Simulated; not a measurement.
Planning a run of the program on CrPbO4 (Crocoite). The input:

```yaml
crystal:
  lattice:
    - [6.6086108111, 0.0, -0.0339249785]
    - [0.0, 7.2068980025, 0.0]
    - [-5.1529177889, 0.0, 6.7451743194]
  atoms:
    - { symbol: Cr, position: [0.673263135, 0.1664985502, 0.7970734311] }
    - { symbol: Cr, position: [0.326736865, 0.6664985502, 0.7029265689] }
    - { symbol: Cr, position: [0.326736865, 0.8335014498, 0.2029265689] }
    - { symbol: Cr, position: [0.673263135, 0.3335014498, 0.2970734311] }
    - { symbol: Pb, position: [0.1648795238, 0.1499503866, 0.773142157] }
    - { symbol: Pb, position: [0.8351204762, 0.6499503866, 0.726857843] }
    - { symbol: Pb, position: [0.8351204762, 0.8500496134, 0.226857843] }
    - { symbol: Pb, position: [0.1648795238, 0.3500496134, 0.273142157] }
    - { symbol: O, position: [0.6563229442, 0.1019206635, 0.9737929825] }
    - { symbol: O, position: [0.3436770558, 0.6019206635, 0.5262070175] }
    - { symbol: O, position: [0.3436770558, 0.8980793365, 0.0262070175] }
    - { symbol: O, position: [0.6563229442, 0.3980793365, 0.4737929825] }
    - { symbol: O, position: [0.8608787089, 0.3478807909, 0.8749629958] }
    - { symbol: O, position: [0.1391212911, 0.8478807909, 0.6250370042] }
    - { symbol: O, position: [0.1391212911, 0.6521192091, 0.1250370042] }
    - { symbol: O, position: [0.8608787089, 0.1521192091, 0.3749629958] }
    - { symbol: O, position: [0.2043709842, 0.5057899942, 0.7583634172] }
    - { symbol: O, position: [0.7956290158, 1.0057899942, 0.7416365828] }
    - { symbol: O, position: [0.7956290158, 0.4942100058, 0.2416365828] }
    - { symbol: O, position: [0.2043709842, -0.0057899942, 0.2583634172] }
    - { symbol: O, position: [0.380742686, 0.2181262547, 0.6097819457] }
    - { symbol: O, position: [0.619257314, 0.7181262547, 0.8902180543] }
    - { symbol: O, position: [0.619257314, 0.7818737453, 0.3902180543] }
    - { symbol: O, position: [0.380742686, 0.2818737453, 0.1097819457] }
kpoints:
  mp_grid: { grid: [4, 2, 2] }
  band_path:
    path:
      - [0.0, 0.0, 0.0]
      - [0.0, 0.5, 0.0]
      - [0.0, 0.5, 0.5]
      - [0.0, 0.0, 0.5]
      - [-0.5, 0.0, 0.5]
      - [-0.5, 0.5, 0.5]
      - [-0.5, 0.5, 0.0]
      - [-0.5, 0.0, 0.0]
      - [-0.5, 0.0, 0.25]
    npoints: 1
hamiltonian:
  xc: hse06
scf:
  occupations: { method: fixed }
  n_extra_bands: 12
output:
  eigenvalues: true
basis:
  ecutwfc: 550.0
```

```sh
dft run input.yaml --threads 24 --pin off --max-ram 82944MiB --backend cuda --events-out ev --progress --plain --runs-dir out --devices 1 --max-vram 78GiB
```

Q: Estimate wall time and host memory on 1 × NVIDIA GB200 (shared by 2 runs) with 24 threads of Arm Neoverse V2, shared host.

It took 32 s; on shared hardware allow 16 s to 63 s. Peak host memory was 3.3 GiB. The sizes that set the cost: 9375 plane waves a state, 12 irreducible k points and 22 SCF cycles.

Exact exchange couples every pair of k points and filled bands, so it costs far more than a semilocal run.

[Paths, hosts, dates, memory and timing lines, banners, echoed tables and standing remarks are left out of the program output.]

[Logs are printed without paths, hosts, clocks, repeated set-up lines and the standing remarks that a program may print on its own settings, such as how far it seeks lower states.]

[Runs of the session that timed out or met a known fault of the program may be left out.]

[Cells called generated may have been cut or substituted from an entry of the Crystallography Open Database or the Materials Project.]

[Hosts, paths, dates, database ids (printed as entryN), source tags and the programs' standing remarks are cut or masked in the printed files.]
